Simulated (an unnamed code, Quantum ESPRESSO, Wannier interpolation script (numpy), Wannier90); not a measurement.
# Ni: intrinsic Hall effects, part 3 of 3

How large a transverse current does the Berry curvature of Ni drive, and how does it follow the filling?

Quantum ESPRESSO and Wannier90; PBE, plane waves, spinors with spin–orbit coupling; Wannier interpolation.

So far. Step 2 (Self-consistent run): The run ends ferromagnetic, in the typed pattern.

## Step 10: Berry-phase sums

Level of this step: Wannier interpolation of PBE plane-wave DFT on spinors with spin-orbit coupling, PseudoDojo norm-conserving fully relativistic potentials; rigid bands, intrinsic parts; majority spin along the axis (Wannier interpolation script (numpy)).

The Berry curvature peaks sharply where spin–orbit coupling splits states near the Fermi energy, so the sum is repeated on finer meshes, and a temperature smooths the occupation step.

A script takes Wannier90's subspace and gauge as they are, with no iterations of its own, and reads the exact spin matrices. Pairs of states closer than 0.02 eV are damped in the spin and orbital sums (the key broadening serves the optics alone). Meshes are rounded to multiples of the Wannier mesh, and the results are averaged over the point group, which imposes its zeros and equalities. The key l_leaves_out drops the listed p shells from the orbital operator. Vectors are given as (σ_yz, σ_zx, σ_xy). The axis is that of the majority spin, which the programs print as a positive magnetization (up less down electrons); the magnetic moment of electrons points against their spin, so papers that count along it give the other sign.

berry.in reads:

```
seed = w
model = wannier90
reduce_mesh = true
fermi_energy = 18.50481
temperature = 300
threads = 16
electrons = 10
moments = -0.000 -0.000 0.764
meshes = 49 49 49  105 105 105  154 154 154
outer_window = 9.16 59.91
frozen_window = 9.16 21.5
l_leaves_out = 2  # p shells of the metals
broadening = 0.2
plane = -0.0 -0.5 -0.5  0 1 0  0 0 1
plane_points = 61
node_window = 0.2
node_mesh = 14
```

Started as:

```console
python berry.py berry.in
```

Log:

```text
Wannier interpolation of Berry-phase quantities

 bands 38, functions 18, k-points 343 (7 7 7), neighbours 8
 states in the outer window: 22 to 36; frozen: 10 to 12
 subspace: Omega_I = 10.5009 A^2 [...]; least singular value of the projections 2.44e-01; [...]; share on the trial orbitals 0.9724
 total spread 17.1471 A^2
   n      centre (A)                     spread (A^2)
   1    0.0000    0.0000    0.0000     1.3826
   2    0.0000    0.0000    0.0000     1.3942
   3    0.0000    0.0000    0.0000     1.7143
   4    0.0000    0.0000    0.0000     1.7295
   5    0.0000    0.0000    0.0000     1.7143
   6    0.0000    0.0000    0.0000     1.7295
[...]
sums are averaged over 16 operations of the point group (8 with time reversal)
 Fermi level of the model for 10 electrons at 300 K: 18.5208 eV (+16 meV from the typed one)
 model ready after 9 s

 anomalous Hall conductivity at the Fermi level (S/cm)
   mesh            T = 0: yz          zx          xy    |  T: yz          zx          xy       seconds   points summed
   49   49   49          0.0         0.0      2434.0  |         0.0         0.0      2174.6      10.9    117649
  105  105  105          0.0         0.0      2357.6  |         0.0         0.0      2257.5       8.9     98784
  154  154  154          0.0         0.0      2440.1  |         0.0         0.0      2137.7      25.3    286062
 mesh 49 49 49: spin Hall z:xy x:yz y:zx    1261.1    2246.2    2089.1; orbital    1512.3    1550.6    1528.9; Nernst   0.000   0.000   0.914
 mesh 105 105 105: spin Hall z:xy x:yz y:zx    1288.2    2227.2    2072.8; orbital    1524.2    1548.2    1517.6; Nernst   0.000   0.000   1.358
 mesh 154 154 154: spin Hall z:xy x:yz y:zx    1269.2    2227.6    2073.8; orbital    1526.9    1547.9    1511.4; Nernst   0.000   0.000   0.753
 largest part removed by the averaging on the shifted mesh 49 49 49 (noise of model and mesh): ahc 26, shc 29, ohc 21

 at the Fermi level, T = 300 K: states below 10.000, density of states 1.655 /eV a cell
 anomalous Nernst conductivity yz zx xy (A/(m K)):     0.000     0.000     0.753
 plasma energies xx yy zz (eV):    6.693    6.693    6.666
 spin moment of the model (muB):    0.000    0.000    0.671
 orbital moment about the atoms (muB):   0.0000   0.0000   0.0572
 spin Hall conductivity ((hbar/e) S/cm); rows current, columns field
   x         0.0        0.0        0.0
             0.0        0.0     2227.6
             0.0    -2073.8        0.0
   y         0.0        0.0    -2227.6
             0.0        0.0        0.0
          2073.8        0.0        0.0
   z         0.0     1269.2        0.0
         -1269.2        0.0        0.0
             0.0        0.0        0.0
 orbital (atom-centred) Hall conductivity ((hbar/e) S/cm); rows current, columns field
   x         0.0        0.0        0.0
             0.0        0.0     1547.9
             0.0    -1511.4        0.0
   y         0.0        0.0    -1547.9
             0.0        0.0        0.0
          1511.4        0.0        0.0
   z         0.0     1526.9        0.0
         -1526.9        0.0        0.0
             0.0        0.0        0.0
[...]
curvature map on 61 x 61 points: largest |Omega| x y z (A^2)      676.7      501.6      502.0

 touching points of neighbouring bands within 0.2 eV: 39 found (15 s; the search isn't exhaustive)
    k (fractional)              lower band  E-EF (eV)  Chern number
   0.1039   0.1039  -0.2638       11      -0.023 line or unresolved
  -0.1039  -0.1039   0.2638       11      -0.023 line or unresolved
   0.4686   0.4640  -0.0674        8       0.031 line or unresolved
   0.4646   0.4679  -0.0675        8       0.031 line or unresolved
  -0.3555  -0.3555   0.0000       11      -0.065       -1
  -0.3677  -0.3677  -0.2638       11      -0.023 line or unresolved
   0.3555   0.3555   0.0000       11      -0.065       +1
   0.3677   0.3677   0.2638       11      -0.023 line or unresolved
  -0.1039  -0.3677   0.0000       11      -0.023 line or unresolved
  -0.3677  -0.1039   0.0000       11      -0.023 line or unresolved
  -0.0096   0.3774   0.3871       10       0.080       -1
   0.3774  -0.0096   0.3871       10       0.080       -1
   0.1039   0.3677   0.0000       11      -0.023 line or unresolved
   0.3677   0.1039   0.0000       11      -0.023 line or unresolved
   0.3759   0.3759   0.0000       10      -0.028       -1
   0.4617  -0.4716  -0.0099        8       0.031 line or unresolved
  -0.4716   0.4617  -0.0099        8       0.031 line or unresolved
  -0.0617  -0.3522  -0.4139        9      -0.192 line or unresolved
  -0.3522  -0.0617  -0.4139        9      -0.192 line or unresolved
  -0.0486   0.4514  -0.5000        8       0.016       -1
   0.4514  -0.0486  -0.5000        8       0.016       -1
  -0.4514   0.0486  -0.5000        8       0.016       +1
   0.0486  -0.4514  -0.5000        8       0.016       +1
   0.4641  -0.4685  -0.0044        8       0.031 line or unresolved
  -0.4685   0.4641  -0.0044        8       0.031 line or unresolved
  -0.3759  -0.3759   0.0000       10      -0.028       +1
  -0.0345  -0.3981  -0.3873        9      -0.108       -1
  -0.3981  -0.0345  -0.3873        9      -0.108       -1
   0.3598  -0.0541   0.3057        9      -0.147 line or unresolved
  -0.0541   0.3598   0.3057        9      -0.147 line or unresolved
  -0.4574  -0.4800   0.0627        8       0.033 line or unresolved
  -0.3528   0.0107  -0.3873        9      -0.108       +1
   0.0107  -0.3528  -0.3873        9      -0.108       +1
   0.3528  -0.0107   0.3873        9      -0.108       -1
  -0.0107   0.3528   0.3873        9      -0.108       -1
   0.3981   0.0107   0.3635        9      -0.108       +1
   0.0107   0.3981   0.3635        9      -0.108       +1
  -0.0051  -0.3835  -0.3886        8      -0.068 line or unresolved
  -0.3835  -0.0051  -0.3886        8      -0.068 line or unresolved

 done after 73 s
```

Elapsed: 74 s, on 16 threads of Arm Neoverse N1, shared host; peak memory 0.41 GiB; 13 min of CPU time.

The model follows the run's bands within 1.5 eV of the Fermi energy to 13 meV r.m.s. and 98 meV at worst, inside the 50 and 400 meV that were set as limits.

On the meshes from coarse to fine the Hall conductivity along the spin axis at 300 K reads 2175, 2258 and 2138 S/cm. The last step changes it by about 6 %.

On the meshes from coarse to fine the spin Hall component z:xy at 300 K reads 1261, 1288 and 1269 (hbar/e) S/cm. The last step changes it by about 1 %, so at the Fermi energy the sum has settled for this model.

T = 300 K, mesh [154, 154, 154]. The anomalous Hall conductivity, xy by shift of the Fermi energy, zero at the neutral filling:

```tsv
shift of the Fermi energy (eV)	anomalous Hall conductivity, xy (S/cm)
-1.50	-1394
-1.40	-697
-1.35	-503
-1.25	-661
-1.20	-787
-1.10	-1206
-1.00	-1735
-0.95	-2042
-0.85	-2632
-0.75	-2627
-0.70	-2322
-0.60	-918
-0.55	-604
-0.45	-315
-0.35	-78.9
-0.30	61.1
-0.20	476
-0.10	1418
-0.05	1973
0.00	2138
0.05	1875
0.10	1537
0.20	1262
0.30	841
0.35	645
0.45	346
0.55	244
0.60	214
0.70	170
0.75	153
0.85	126
0.95	106
1.00	98
1.10	84.1
1.20	73
1.25	68.3
1.35	60
1.40	56.5
1.50	50.2
```

T = 300 K, mesh [154, 154, 154]. Spin Hall conductivity, z:xy against shift of the Fermi energy, zero at the neutral filling:

shift of the Fermi energy (eV), spin Hall conductivity, z:xy ((hbar/e) S/cm) and a bar from the least value:
```
    -1.50       -643 
    -1.40       -611 #
    -1.35       -518 ##
    -1.25       -286 ######
    -1.20       -227 #######
    -1.10       -131 ########
    -1.00        229 ##############
    -0.95        588 ###################
    -0.85       1258 ##############################
    -0.75        991 ##########################
    -0.70        623 ####################
    -0.60        281 ##############
    -0.55        250 ##############
    -0.45        258 ##############
    -0.35        310 ###############
    -0.30        356 ################
    -0.20        523 ##################
    -0.10        911 ########################
    -0.05       1167 ############################
     0.00       1269 ##############################
     0.05       1172 ############################
     0.10       1052 ###########################
     0.20        861 ########################
     0.30        559 ###################
     0.35        447 #################
     0.45        282 ###############
     0.55        220 ##############
     0.60        201 #############
     0.70        171 #############
     0.75        159 #############
     0.85        139 ############
     0.95        123 ############
     1.00        117 ############
     1.10        105 ############
     1.20         95 ############
     1.25         91 ############
     1.35         83 ###########
     1.40         79 ###########
     1.50         73 ###########
```

Sign(Ω) log10(1 + |Ω|/Å²), Ω along z of the filled states over k along [0.0, 1.0, 0.0] and k along [0.0, 0.0, 1.0].

Ten even steps from '0' (-2.03) to '9' (0.71), each cell a mean:
```
775667777777789988877777766477
566667777777768878888877763775
666667777777657645666776520345
777777777777667777555765523667
777777777777777777777777736777
777777777777777777777777767877
777777777777777777777777757877
777777777777777777777777736887
777767777777777777777777747787
876667777777777777777777772788
987677777777777777777777775789
987577777777777777777777776789
887277777777777777777777766678
787747777777777777777777767777
788637777777777777777777777777
778757777777777777777777777777
778767777777777777777777777777
777637777777777777777777777777
766325567555777766777777777777
543025677666546756777777766666
577367778888878867777777766665
774667777778889987777777766577
```
Columns: k along [0.0, 1.0, 0.0] from -0.5 to 0.5; rows upwards: k along [0.0, 0.0, 1.0] from -0.5 to 0.5.

Touching points found near the Fermi energy:

```tsv
k1	k2	k3	lower band of the model	E - EF (eV)	Chern number (0: line or unresolved)
0.1039	0.1039	-0.2638	11	-0.023	0
-0.1039	-0.1039	0.2638	11	-0.023	0
0.4686	0.464	-0.0674	8	0.031	0
0.4646	0.4679	-0.0675	8	0.031	0
-0.3555	-0.3555	0	11	-0.065	-1
-0.3677	-0.3677	-0.2638	11	-0.023	0
0.3555	0.3555	0	11	-0.065	1
0.3677	0.3677	0.2638	11	-0.023	0
-0.1039	-0.3677	0	11	-0.023	0
-0.3677	-0.1039	0	11	-0.023	0
-0.0096	0.3774	0.3871	10	0.08	-1
0.3774	-0.0096	0.3871	10	0.08	-1
0.1039	0.3677	0	11	-0.023	0
0.3677	0.1039	0	11	-0.023	0
0.3759	0.3759	0	10	-0.028	-1
0.4617	-0.4716	-0.0099	8	0.031	0
-0.4716	0.4617	-0.0099	8	0.031	0
-0.0617	-0.3522	-0.4139	9	-0.192	0
-0.3522	-0.0617	-0.4139	9	-0.192	0
-0.0486	0.4514	-0.5	8	0.016	-1
0.4514	-0.0486	-0.5	8	0.016	-1
-0.4514	0.0486	-0.5	8	0.016	1
0.0486	-0.4514	-0.5	8	0.016	1
0.4641	-0.4685	-0.0044	8	0.031	0
-0.4685	0.4641	-0.0044	8	0.031	0
-0.3759	-0.3759	0	10	-0.028	1
-0.0345	-0.3981	-0.3873	9	-0.108	-1
-0.3981	-0.0345	-0.3873	9	-0.108	-1
0.3598	-0.0541	0.3057	9	-0.147	0
-0.0541	0.3598	0.3057	9	-0.147	0
-0.4574	-0.48	0.0627	8	0.033	0
-0.3528	0.0107	-0.3873	9	-0.108	1
0.0107	-0.3528	-0.3873	9	-0.108	1
0.3528	-0.0107	0.3873	9	-0.108	-1
-0.0107	0.3528	0.3873	9	-0.108	-1
0.3981	0.0107	0.3635	9	-0.108	1
0.0107	0.3981	0.3635	9	-0.108	1
-0.0051	-0.3835	-0.3886	8	-0.068	0
-0.3835	-0.0051	-0.3886	8	-0.068	0
```

Lorentzian half width 0.2 eV; sound only where both levels lie in the frozen window. Interband conductivity against photon energy:

```tsv
photon energy (eV)	Re xx = Re yy (S/cm)	Re zz (S/cm)	Re xy (S/cm)	Im xy (S/cm)
0.000	5076	5268	685	0
0.500	3996	4046	-84	358
1.000	4875	4878	-216	62
1.500	4970	4968	-150	-43
2.000	5052	5039	-60	-110
2.500	4004	4005	-11	-70
3.000	3598	3599	-12	-55
3.500	3021	3021	5	-64
4.000	2635	2635	22	-58
4.500	2585	2587	45	-53
5.000	3994	3997	87	-16
5.500	5176	5174	27	58
6.000	3831	3830	-14	15
```

## Step 11: Spin Hall conductivity by postw90

postw90 gives one component by its own formula, as a check of size and sign.

w.win reads:

```
(the same file with)
berry = true
berry_task = shc
shc_method = qiao
berry_kmesh = 63 63 63
shc_alpha = 1
shc_beta = 2
shc_gamma = 3
kubo_adpt_smr = false
kubo_smr_fixed_en_width = 0.02
fermi_energy_min = 17.5048
fermi_energy_max = 19.5048
fermi_energy_step = 0.1
```

Started as:

```console
OMP_NUM_THREADS=1 mpirun -n 16 postw90.x w > shc.out
```

Log:

```text
[excerpt: banners, tables of k-points and intermediate centres left out]
                                    SYSTEM
                                    ------
                              Lattice Vectors (Ang)
                    a_1     0.000000   1.761935   1.761935
                    a_2     1.761935   0.000000   1.761935
                    a_3     1.761935   1.761935   0.000000
                   Unit Cell Volume:      10.93955  (Ang^3)
                        Reciprocal-Space Vectors (Ang^-1)
                    b_1    -1.783035   1.783035   1.783035
                    b_2     1.783035  -1.783035   1.783035
                    b_3     1.783035   1.783035  -1.783035
 *----------------------------------------------------------------------------*
 |   Site       Fractional Coordinate          Cartesian Coordinate (Ang)     |
 +----------------------------------------------------------------------------+
 | ni   1   0.00000   0.00000   0.00000   |    0.00000   0.00000   0.00000    |
 *----------------------------------------------------------------------------*
 *-------------------------------- POSTW90 -----------------------------------*
 |  Number of Wannier Functions               :                18             |
 |  Number of electrons per state             :                 1             |
 |  Scissor shift applied to conduction bands :             0.000             |
 |  Number of valence bands                   :       not defined             |
 |  Fermi energy     :      21 steps from   17.505 to   19.505 eV             |
 |  Output verbosity (1=low, 5=high)          :                 1             |
 |  Timing Level (1=low, 5=high)              :                 1             |
 |  Optimisation (0=memory, 3=speed)          :                 3             |
[... cut ...]
 +----------------------------------------------------------------------------+
 | Completeness relation is fully satisfied [Eq. (B1), PRB 56, 12847 (1997)]  |
 +----------------------------------------------------------------------------+
 |                  b_k Vectors (Ang^-1) and Weights (Ang^2)                  |
 |                  ----------------------------------------                  |
 |            No.         b_k(x)      b_k(y)      b_k(z)        w_b           |
 |            ---        --------------------------------     --------        |
 +----------------------------------------------------------------------------+
 |                           b_k Directions (Ang^-1)                          |
 |                           -----------------------                          |
 |            No.           x           y           z                         |
 |            ---        --------------------------------                     |
 +----------------------------------------------------------------------------+
 Reading restart information from file w.chk :
 written on   at 21:04:25 ... done
 Reading overlaps from w.mmn in get_AA_R
 Reading spin matrices from w.spn in get_SS_R : Created
 Reading spin matrices from w.spn in get_SHC_R : Created
 Reading overlaps from w.mmn in get_SHC_R
 Properties calculated in module  b e r r y
   * Spin Hall Conductivity
     Qiao's SHC (Phys.Rev.B 98.214402)
     Fermi energy scan
 Calculation started
 Interpolation grid: 63 63 63
 Using fixed smearing
       fixed smearing width    0.020 eV
 Output data files related to Spin Hall conductivity:
   * w-shc-fermiscan.dat
 All done: postw90 exiting
```

T = 0 K, mesh [63, 63, 63]. The spin Hall conductivity, z:xy by shift of the Fermi energy, zero at the Fermi energy typed for the model:

```tsv
shift of the Fermi energy (eV)	spin Hall conductivity, z:xy ((hbar/e) S/cm)
-1.000	62.7
-0.900	825
-0.800	1253
-0.700	704
-0.600	217
-0.500	199
-0.400	266
-0.300	296
-0.200	488
-0.100	766
0.000	1242
0.100	1090
0.200	954
0.300	569
0.400	342
0.500	230
0.600	184
0.700	154
0.800	130
0.900	113
1.000	97.9
```

The scan is centred on the Fermi energy typed for the model. At zero temperature and on this coarse mesh it is a rough check: at zero shift it gives 1242, and the dense sum at 300 K gave 1269 for this component.

## Step 12: By hand

The volume an atom is 10.94 Å³, and its cube root, d = 2.22 Å, serves as a length scale. One conductance quantum over that length gives (e²/h)/d = 3.874×10⁻⁵ S / 2.22×10⁻⁸ cm = 1745 S/cm. The computed 2138 S/cm is 1.23 of that. For a sample with a resistivity of 50 μΩ cm (σ = 2×10⁴ S/cm, a value assumed for the example) the Hall angle would be 2138/20000 = 11 %.

## Step 13: Outcome

```json
{"state": "ferromagnetic", "anomalous Hall conductivity at 300 K (yz, zx, xy)": "0, 0, 2138 S/cm", "anomalous Nernst conductivity at 300 K": "0, 0, 0.75 A/(m K), in doubt", "spin Hall conductivity z:xy (spin:current,field) at 300 K": "1269 (hbar/e) S/cm", "Wannier functions": "18, miss along the path 13 meV r.m.s. near the Fermi energy"}
```

At 300 K the intrinsic Hall conductivity along the spin axis is 2138 S/cm. The spin Hall conductivity z:xy is 1269 (hbar/e) S/cm, of the size found in the strongest spin Hall conductors. Within ±1.0 eV this spin Hall component is largest in size, about 1269, with the Fermi energy shifted by 0.00 eV; away from zero shift the mesh wasn't checked. In doubt: the Nernst value (not converged in the mesh). A shift of the Fermi energy by ±0.1 eV moves the largest component between 1418 and 2138 S/cm. The curvature is concentrated in small spots (up to 502 Å² on the map), which is why the sums need dense meshes. The search found 18 touching points with a Chern number within 0.2 eV of the Fermi energy; their charges sum to -2, so the list is not whole. In the results only the spin Hall component with the spin along the moments is given; where spin–orbit splittings are small, it also hangs on the damping of close pairs (0.02 eV here). Only the intrinsic part is computed; wherever there are carriers, scattering adds side-jump and skew parts of either sign. The typed magnetic state was kept.

Computed beside measured (counted along the magnetisation):

```tsv
run	computed (S/cm)	measured	ratio
PBE	-2138	-646	3.31
```

How well it matches: The last run gives 3.31 of the measured value, a clear miss. The cited paper computes -2203 S/cm itself, close to the value here, so the miss is not peculiar to this run. The direction of the moments in the measurement isn't matched here. Measured values hold side-jump and skew-scattering parts, disorder and temperature, and differ between samples; the intrinsic part is sensitive to where the functional puts states near the Fermi energy.

[Logs and program files are shortened in this print: banners, set-up blocks, solver, clock and traceback lines can be left out without a mark of their own.]

[Logs are printed without paths, hosts, clocks, repeated set-up lines and the standing remarks that a program may print on its own settings, such as how far it seeks lower states.]

[Hosts, paths, dates, database ids (printed as entryN), source tags and the programs' standing remarks are cut or masked in the printed files.]

[Where a cell is said to come from a database of computed structures, the database is the Materials Project.]

[Lattice constants of own cells that a recipe calls measured were typed without a cited source.]

[This study's Quantum ESPRESSO runs used version 7.5.]
